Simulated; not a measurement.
## Collinear magnetic orders of VS2

Wanted: the moments of VS2 and the energy of each order that was tried.

Program: an electronic-structure code. Level of theory: PBEsol; plane-wave spin-polarised DFT, collinear, default PAW files, self-consistent single point. Results are calculated unless marked as measured.

In doubt: warnings of the run leave room for a lower electronic state (step 3), so energies may not be the lowest and differences between runs may mislead.

### 1. Set-up

Symmetry: P-1, No. 2, triclinic system. Conventional cell: a = 3.265 Å, b = 3.265 Å, c = 11.259 Å, α = 83.40°, β = 88.10°, γ = 60.00°. Nearest to V lie 6 S at 2.36 Å. S has 3 V at 2.36 Å nearest. Farther neighbours and most contacts between anions are not listed.

### 2. Order 1, typed as ferro +

A self-consistent run from these starting moments shows which magnetic state they lead to.

All moments start parallel, the simplest order.

input.yaml

```yaml
crystal:
  lattice:
    - [3.2645132234, 0.0, 0.0]
    - [1.6322541864, 2.8271746159, 0.0]
    - [0.3728303126, 1.2786148785, 11.1801483656]
  atoms:
    - { symbol: V, position: [0.5, 0.0, 0.5], spin: 2.0 }
    - { symbol: S, position: [0.84759941, 0.2756532, 0.62743471] }
    - { symbol: S, position: [0.15240059, 0.7243468, 0.37256529] }
magnetization:
  spin_polarized: true
kpoints:
  mp_grid: { grid: [12, 12, 4] }
hamiltonian:
  xc: pbesol
scf:
  occupations: { method: fermi_dirac, width: 0.05 }
  lower_state_search: "off"
checkpoint:
  write: ground.run
  compress: false
  write_wavefunctions: false
  write_every: 100000
```

On the command line:

```console
dft run input.yaml --threads 2 --pin off --max-ram 5120MiB --backend cpu --events-out ev --progress --plain --runs-dir out
```

Numbers of over 12 decimals in the logs are rounded to 6 here.

Output:

```text
Engine: dft, aarch64-unknown-linux-gnu
Pseudopotentials: kind: paw
Pseudopotential: V, paw, valence charge 13, recommended cutoff 420 eV (normal), V.paw
Pseudopotential: S, paw, valence charge 6, recommended cutoff 420 eV (normal), S.paw
Functional definition: PBEsol
  exchange = pbesol_x
  correlation = pbesol_c
Crystal: 3 atoms, lattice volume = 103.185 Å³
Basis set: ecut = 420 eV, 2059 PW (Γ)
Bands: 18, of which v1, the nominal top of the filled ones, is band 13 counted from 1 (12 counted from 0)
Symmetry: 2 space group operations
Space group: P-1 (ITA 2), of the structure as read, at distance tolerance 4.7e-5 Å
Magnetic group: BNS 2.4 (UNI 4), of the structure as read, at distance tolerance 4.7e-5 Å
k-points: 292 of 576
Non-local potential: V, projectors of the file, l = 0: 3, l = 1: 2, l = 2: 3, l = 3: 1
Non-local potential: S, projectors of the file, l = 0: 2, l = 1: 2, l = 2: 2
PAW form: soft (Blöchl's): semilocal exchange-correlation on the pseudo side does not see the compensation charge
PAW frozen core: V, regenerated for the run's functional, and the local potential with it (the file was generated under x = pbe(κ = 0.804, μ = 0.219515), c = pbe(β = 0.066725))
PAW frozen core: S, regenerated for the run's functional, and the local potential with it (the file was generated under x = pbe(κ = 0.804, μ = 0.219515), c = pbe(β = 0.066725))
PAW one-centre angular grid: V, 590 points (default); XC on 64 Gauss nodes
PAW one-centre angular grid: S, 110 points (default); XC on 64 Gauss nodes
Initial density: superposition of atomic densities (neutral atoms: chi_scale 0, normalization atom)
Starting moments: Σ|m| = 2 μB on 1 of 3 sites
Initial wavefunctions: pseudopotential atomic-orbital guess
Functional: x = pbesol(κ = 0.804, μ = 0.123457), c = pbesol(β = 0.046)
SCF iter   1: F=—  HF=-4658.057937 eV  |F-HF|=—  |Δ(HF+E_count)|=         —  Δρ=4.82e-2 (↑4.82e-2 ↓2.30e-2)  dr2=2.16e0  dr2_m=9.18e-1  M=0.953 μB ∫|m|=1.298 μB  β_m=0.30  ethr=3.10e-3  ⟨swp⟩=8.8  Hψ=68367  notcnv=0
preconditioner: auto → LDOS  [metal: Δε(μ)=0.000 eV  Ē_g=8.457 eV  σ=0.050 eV  W_gap=0.00  n_scr=6 (ndim 8)  ℏωp=15.1 eV  f_vac=0.440  D(μ)=1.08/eV (n_scr^D=4)]
spin=Collinear: LDOS preconditioning applied to the charge; magnetization (m = ρ↑ − ρ↓) channel mixes plain (no charge-response kernel on spin).
SCF iter   2: F=—  HF=-4657.668506 eV  |F-HF|=—  |Δ(HF+E_count)|=   3.89e-1  Δρ=2.83e-2 (↑2.83e-2 ↓1.88e-2)  dr2=3.60e-1  dr2_m=4.54e-1  M=0.910 μB ∫|m|=1.296 μB  β_m=0.30  ethr=3.10e-3  ⟨swp⟩=2.3  Hψ=22158  notcnv=0  defer=253
SCF iter   3: F=—  HF=-4657.658090 eV  |F-HF|=—  |Δ(HF+E_count)|=   1.04e-2  Δρ=1.68e-2 (↑1.61e-2 ↓1.68e-2)  dr2=3.85e-2  dr2_m=2.37e-1  M=0.878 μB ∫|m|=1.279 μB  β_m=0.30  ethr=1.44e-3  ⟨swp⟩=2.2  Hψ=17739  notcnv=0  defer=253
SCF iter   4: F=—  HF=-4657.689078 eV  |F-HF|=—  |Δ(HF+E_count)|=   3.10e-2  Δρ=1.31e-2 (↑1.31e-2 ↓1.20e-2)  dr2=4.15e-3  dr2_m=1.48e-1  M=0.853 μB ∫|m|=1.226 μB  β_m=0.30  ethr=1.54e-4  ⟨swp⟩=3.0  Hψ=18114  notcnv=0  defer=253
SCF iter   5: F=—  HF=-4657.709316 eV  |F-HF|=—  |Δ(HF+E_count)|=   2.02e-2  Δρ=1.00e-2 (↑1.00e-2 ↓9.64e-3)  dr2=8.22e-4  dr2_m=9.11e-2  M=0.830 μB ∫|m|=1.185 μB  β_m=0.30  ethr=1.66e-5  ⟨swp⟩=2.3  Hψ=18207  notcnv=0  defer=253
SCF iter   6: F=—  HF=-4657.721527 eV  |F-HF|=—  |Δ(HF+E_count)|=   1.22e-2  Δρ=7.88e-3 (↑7.65e-3 ↓7.88e-3)  dr2=1.69e-4  dr2_m=5.70e-2  M=0.812 μB ∫|m|=1.151 μB  β_m=0.30  ethr=3.29e-6  ⟨swp⟩=2.3  Hψ=19962  notcnv=0  defer=232
SCF iter   7: F=—  HF=-4657.728990 eV  |F-HF|=—  |Δ(HF+E_count)|=   7.46e-3  Δρ=6.44e-3 (↑6.44e-3 ↓6.24e-3)  dr2=1.19e-4  dr2_m=3.80e-2  M=0.792 μB ∫|m|=1.115 μB  β_m=0.30  ethr=6.75e-7  ⟨swp⟩=2.0  Hψ=17988  notcnv=0  defer=232
SCF iter   8: F=—  HF=-4657.733809 eV  |F-HF|=—  |Δ(HF+E_count)|=   4.82e-3  Δρ=5.32e-3 (↑5.32e-3 ↓5.08e-3)  dr2=1.20e-4  dr2_m=2.56e-2  M=0.776 μB ∫|m|=1.084 μB  β_m=0.30  ethr=4.77e-7  ⟨swp⟩=2.0  Hψ=17925  notcnv=0  defer=232
Mixer restart at iter 8: flushing history
spin-set hold released at iteration 8 (site moments contracting): the magnetisation degrees of freedom join the quasi-Newton model from the next iteration; the mixer history was flushed
SCF iter   9: F=—  HF=-4657.737025 eV  |F-HF|=—  |Δ(HF+E_count)|=   3.22e-3  Δρ=4.43e-3 (↑4.43e-3 ↓4.20e-3)  dr2=8.64e-5  dr2_m=1.76e-2  M=0.761 μB ∫|m|=1.056 μB  β_m=0.45  ethr=4.77e-7  ⟨swp⟩=2.1  Hψ=17688  notcnv=0  defer=232
[...]
SCF iter  11: F=—  HF=-4657.746223 eV  |F-HF|=—  |Δ(HF+E_count)|=   2.26e-3  Δρ=5.02e-4 (↑5.02e-4 ↓4.54e-4)  dr2=4.94e-5  dr2_m=2.11e-4  M=0.643 μB ∫|m|=0.839 μB  β_m=0.91  ethr=1.53e-7  ⟨swp⟩=3.0  Hψ=23111  notcnv=0  defer=220
SCF iter  12: F=—  HF=-4657.746670 eV  |F-HF|=—  |Δ(HF+E_count)|=   4.46e-4  Δρ=2.94e-4 (↑1.99e-4 ↓2.94e-4)  dr2=9.88e-5  dr2_m=4.77e-5  M=0.607 μB ∫|m|=0.785 μB  β_m=0.78  ethr=1.53e-7  ⟨swp⟩=3.1  Hψ=21787  notcnv=0  defer=220
SCF iter  13: F=—  HF=-4657.746733 eV  |F-HF|=—  |Δ(HF+E_count)|=   6.29e-5  Δρ=1.59e-4 (↑1.59e-4 ↓1.35e-4)  dr2=1.95e-6  dr2_m=2.02e-5  M=0.589 μB ∫|m|=0.759 μB  β_m=0.89  ethr=1.53e-7  ⟨swp⟩=2.8  Hψ=21500  notcnv=0  defer=220
SCF iter  14: F=—  HF=-4657.746785 eV  |F-HF|=—  |Δ(HF+E_count)|=   5.20e-5  Δρ=7.67e-5 (↑5.15e-5 ↓7.67e-5)  dr2=3.99e-6  dr2_m=3.26e-6  M=0.569 μB ∫|m|=0.733 μB  β_m=0.94  ethr=7.80e-9  ⟨swp⟩=3.1  Hψ=21997  notcnv=0  defer=220
SCF iter  15: F=—  HF=-4657.746795 eV  |F-HF|=—  |Δ(HF+E_count)|=   1.03e-5  Δρ=1.43e-5 (↑1.43e-5 ↓1.27e-5)  dr2=1.92e-7  dr2_m=1.23e-7  M=0.554 μB ∫|m|=0.715 μB  β_m=0.97  ethr=7.80e-9  ⟨swp⟩=3.1  Hψ=21127  notcnv=0  defer=208
iter 16 did not close the SCF: its close was put off for a magnetic moment that had not settled (scf_convergence_deferred on its scf_iter line)
SCF iter  16: F=-4657.746795 eV  HF=-4657.746795 eV  |F-HF|=6.95e-9  |Δ(HF+E_count)|=   5.43e-8  Δρ=4.41e-6 (↑4.29e-6 ↓4.41e-6)  dr2=2.89e-9  dr2_m=1.63e-8  M=0.552 μB ∫|m|=0.713 μB  β_m=0.97  ethr=4.00e-10  ⟨swp⟩=3.0  Hψ=23602  notcnv=0
iter 17 did not close the SCF: its close was put off for a magnetic moment that had not settled (scf_convergence_deferred on its scf_iter line)
SCF iter  17: F=-4657.746795 eV  HF=-4657.746795 eV  |F-HF|=1.04e-9  |Δ(HF+E_count)|=   5.35e-8  Δρ=2.08e-6 (↑1.96e-6 ↓2.08e-6)  dr2=4.88e-10  dr2_m=3.60e-9  M=0.553 μB ∫|m|=0.713 μB  β_m=0.88  ethr=1.16e-11  ⟨swp⟩=1.0  Hψ=35501  notcnv=0
SCF iter  18: F=-4657.746795 eV  HF=-4657.746795 eV  |F-HF|=2.41e-10  |Δ(HF+E_count)|=   1.06e-8  Δρ=8.72e-7 (↑8.17e-7 ↓8.72e-7)  dr2=1.00e-11  dr2_m=6.73e-10  M=0.553 μB ∫|m|=0.714 μB  ethr=1.95e-12  ⟨swp⟩=1.0  Hψ=34936  notcnv=0
SCF 1 converged in 18 iterations: F = -4657.746795 eV  dr2 = 1.00e-11
  greatest PAW one-centre occupation: 1.000 electrons in one spin orbital (limit 2), on the V atom at site 0 (counted from 0), in its partial waves of l = 0
SCF converged after 18 iterations
Magnetization: 0.5533 μB (12.7767 up, 12.2233 down)
Absolute magnetization: 0.7136 μB (∫|ρ↑−ρ↓|, with the PAW one-centre terms)
Spin contamination: 0.0151 ħ² per cell (⟨S²⟩ above its minimum at these occupations)
Per-site moments (μB) at R_I (Å): [(0.503887, 0.974564), (-0.025178, 0.974564), (-0.025178, 0.974564)]
Free energy (F): -4657.746795 eV
Harris-Foulkes:  -4657.746795 eV  (|F-HF|=2.41e-10)
Internal energy: -4657.729398 eV  (E = F + TS)
E sigma→0 (E₀):  -4657.738096 eV
Entropy (-TS):   -0.017397 eV (-5.799 meV/atom)
Fermi energy:    1.725986 eV
--- Per-component energies (eV) ---
  E_band       = -407.178375
  E_kinetic    = 547.057770
  E_local      = -6339.143480  (includes V_loc(G=0)·N_el)
  E_nonlocal   = 11.782323
  E_hartree    = 2958.431472
  E_xc         = -320.923786
  E_vxc        = -338.483702  (∫ρ·V_xc dr)
  E_paw        = -2253.479396  (= ΣΔE_a)
  E_vpaw       = -205.254591  (= ΣTr[D̂ρ^β])
  E_aug_tail   = 0.000260  (compensation charges beyond the density's cutoff)
  E_ewald      = 738.271861
  E_core_change = 0.273578  (= ΣΔE_core)
  E_smearing   = -0.017397  (= −TS)
  E_closure    = 0.000000  (closes the sum)
  Σ components = -4657.746795   (vs F -4657.746795, Δ=0.00e0)
```

Elapsed: 40 s, on 2 threads of Arm Neoverse V2, shared host; peak memory 0.94 GiB.

Site moment by atom:

| atom | site moment (μB) |
| --- | --- |
| V1 | 0.504 |
| S2 | -0.025 |
| S3 | -0.025 |

The run ends ferromagnetic, with moments up to 0.504 μB.

### 3. Run 2 (antiferro q=(0,1/2,0) +−)

Wavevectors q are in fractions of the reciprocal vectors of the first cell as typed.

Now an order with opposed moments, at the same cutoff and smearing.

The cell is doubled to 6 atoms to hold this order.

input.yaml, the sections that differ from step 2:

```yaml
crystal:
  lattice:
    - [3.2645132234, 0.0, 0.0]
    - [3.2645083728, 5.6543492318, 0.0]
    - [0.3728303126, 1.2786148785, 11.1801483656]
  atoms:
    - { symbol: V, position: [0.5, 0.0, 0.5], spin: 2.0 }
    - { symbol: V, position: [0.5, 0.5, 0.5], spin: -2.0 }
    - { symbol: S, position: [0.84759941, 0.1378266, 0.62743471] }
    - { symbol: S, position: [0.84759941, 0.6378266, 0.62743471] }
    - { symbol: S, position: [0.15240059, 0.3621734, 0.37256529] }
    - { symbol: S, position: [0.15240059, 0.8621734, 0.37256529] }
kpoints:
  mp_grid: { grid: [12, 6, 4] }
output:
  write_density: true
  write_potential: true
  elf: true
  volumetric_format: npy
# magnetization, hamiltonian, scf, checkpoint: as in step 2
```

Output:

```text
[...]
Crystal: 6 atoms, lattice volume = 206.371 Å³
Basis set: ecut = 420 eV, 4053 PW (Γ)
Bands: 33, of which v1, the nominal top of the filled ones, is band 25 counted from 1 (24 counted from 0)
Symmetry: 2 space group operations
[...]
k-points: 148 of 288
[...]
Starting moments: Σ|m| = 4 μB on 2 of 6 sites
Starting magnetic order: antiferromagnet; a translation exchanges its spin sublattices: spin-degenerate at every k-point
[...]
the translation (0, 0.5, 0) carries every atom to within crystal.symmetry.tolerance of an atom of its element with the starting moment reversed, but both spin channels are solved: the dense FFT box has an odd point count along it
SCF iter   1: F=—  HF=-9316.000045 eV  |F-HF|=—  |Δ(HF+E_count)|=         —  Δρ=4.00e-2 (↑4.00e-2 ↓4.00e-2)  dr2=4.29e0  dr2_m=2.16e0  M=-0.000 μB ∫|m|=2.115 μB  β_m=0.30  ethr=3.10e-3  ⟨swp⟩=9.4  Hψ=50569  notcnv=0  defer=9
[...]
SCF iter  28: F=-9315.490210 eV  HF=-9315.490210 eV  |F-HF|=1.27e-11  |Δ(HF+E_count)|=  8.29e-10  Δρ=9.81e-8 (↑9.53e-8 ↓9.81e-8)  dr2=2.19e-12  dr2_m=1.71e-11  M=-0.000 μB ∫|m|=0.000 μB  ethr=1.00e-12  ⟨swp⟩=1.0  Hψ=28819  notcnv=0
WARN: the starting moments were not kept: the SCF closed with an absolute magnetisation of 1.6e-4 μB, where they sum to 4 μB in size (2 sites). That is at most 0.1 of that sum. Measured as dr2_m measures the in/out step, that magnetisation stands 7.2e-9 eV from none, at or under the dr2_threshold of 1.0e-7 eV: it is no larger than a step whose dr2_m would equal this threshold. The system may hold no moment; this SCF  [...]
The SCF converged. Along the directions that its mixing steps explored, a Ritz value of the dielectric operator 1 − χ₀K read negative at each of the last 4 readings (its real part and the size of its imaginary part sum to between -0.040 and -0.039).
SCF 1 converged in 28 iterations: F = -9315.490210 eV  dr2 = 2.19e-12
[...]
WARN: The output density's exchange-correlation potential varies sharply where the density is thin. Do not read a vacuum level from v_tot or v_xc, or from such a field of the output density. On a cell that repeats whose density bears no net charge and no dipole along the vacuum's axis use v_es (v_loc + v_h of the components); under efield.dipole_correction with no amplitude use v_es + v_field, which holds any externa [...]
No search for a lower state was made along the close's negative reading: the deck asks for none (scf.lower_state_search: off) (following: asked_to_warn; scf.lower_state_search in the input reference).
SCF converged after 28 iterations
Magnetization: -0.0001 μB (24.9999 up, 25.0001 down)
Absolute magnetization: 0.0002 μB (∫|ρ↑−ρ↓|, with the PAW one-centre terms)
[...]
Per-site moments (μB) at R_I (Å): [(-6.012125997315283e-5, 0.974564), (-5.5123933130995474e-5, 0.974564), (3.2807627885659244e-6, 0.974564), (3.3083748272055184e-6, 0.974564), (3.308374827166676e-6, 0.974564), (3.280762788584352e-6, 0.974564)]
Free energy (F): -9315.490210 eV
[...]
Internal energy: -9315.452133 eV  (E = F + TS)
E sigma→0 (E₀):  -9315.471172 eV
Entropy (-TS):   -0.038076 eV (-6.346 meV/atom)
Fermi energy:    1.719610 eV
[...]
--- Band table (eV; the first three rows and the last of 296) ---
  k-point 0 ↑: bands = [... 21 lower, 0.2934, 1.0969, 1.4979, 1.4981, 1.9385, 1.9387, 2.0617, 2.4678, ... 4 higher]
  k-point 1 ↑: bands = [... 21 lower, 0.2934, 1.0969, 1.4979, 1.4981, 1.9385, 1.9387, 2.0637, 2.4678, ... 4 higher]
  k-point 2 ↑: bands = [... 21 lower, 0.2934, 1.0969, 1.4979, 1.4981, 1.9385, 1.9387, 2.0658, 2.4678, ... 4 higher]
  k-point 147 ↓: bands = [... 21 lower, -1.4045, -0.4837, -0.4837, 2.1553, 2.1553, 2.5750, 2.5750, 2.7540, ... 4 higher]
```

Wall time 2.6 min (2 threads); peak memory 2 GiB; 5.2 min of CPU time.

Site moment by atom:

| atom | site moment (μB) |
| --- | --- |
| V1 | -0.0001 |
| V2 | -0.0001 |
| S3 | 0.0000 |
| S4 | 0.0000 |
| S5 | 0.0000 |
| S6 | 0.0000 |

The run ends non-magnetic by the rule used here (no moment over 0.15 μB; the largest is 0.000), 0.563 meV an atom above the first run in free energy.

### 4. Ranking

Lowest of the starts tried; no proof of the ground state; «order kept» is no where a typed moment turned over or fell under 0.15 μB. Ranking, by row:

| typed order | final state | order kept | energy over the lowest (meV an atom) | energy (meV a magnetic atom) | largest moment (μB) | net moment (μB a cell) | atoms |
| --- | --- | --- | --- | --- | --- | --- | --- |
| ferro + | ferromagnetic | yes | 0 | 0 | 0.504 | 0.553 | 3 |
| antiferro q=(0,1/2,0) +- | non-magnetic | no | 0.563 | 1.69 | 0 | 0 | 6 |

### 5. Summary of results

| Quantity | Value |
| --- | --- |
| lowest state found | ferromagnetic (typed ferro +) |
| largest site moment in that state | 0.504 μB |
| net moment a cell in that state | 0.55 μB |
| next state | non-magnetic, 1.69 meV a magnetic atom higher |

In words: Of the runs that finished, the ferromagnetic state from the start «ferro +» lies lowest, with moments up to 0.504 μB, 1.7 meV a magnetic atom below the next, a non-magnetic state. That difference is the free energy gained by forming the moments at this smearing; at zero width it is larger. 1 of 2 starts lost or turned typed moments, so their energies belong to the state reached, not the one typed. A coupling run on the lowest state with moments reads a negative rotation (-1.3 meV a cell at q = (0.08, 0.00, 0.00) of its cell, a point of a coarse mesh), so another order, collinear or not, may lie lower; for orders in the ranking the self-consistent energies outweigh this reading. These are free energies at a smearing of 0.05 eV.

To bear in mind: Only free energies at a smearing of 0.05 eV are compared; with states at the Fermi level the differences shift at zero width. Only the starts of this study were tried; further patterns, canted and longer-period orders are not in the ranking. The cell is a computed entry of a database, at its computed volume; whether it is the phase that this substance takes at low temperature was not checked, so the results belong to this structure alone. The program's own search for lower states was off in the run that this rests on. This state has no gap, for one spin at least. Whether the real crystal is a metal was not checked: correlation or a distortion that this level or cell lacks can open a gap in such compounds.

[Logs and program files are shortened in this print: banners, set-up blocks, solver, clock and traceback lines can be left out without a mark of their own.]

[Logs are printed without paths, hosts, clocks, repeated set-up lines and the standing remarks that a program may print on its own settings, such as how far it seeks lower states.]

[Hosts, paths, dates, database ids (printed as entryN), source tags and the programs' standing remarks are cut or masked in the printed files.]

[Where a cell is said to come from a database of computed structures, the database is the Materials Project.]
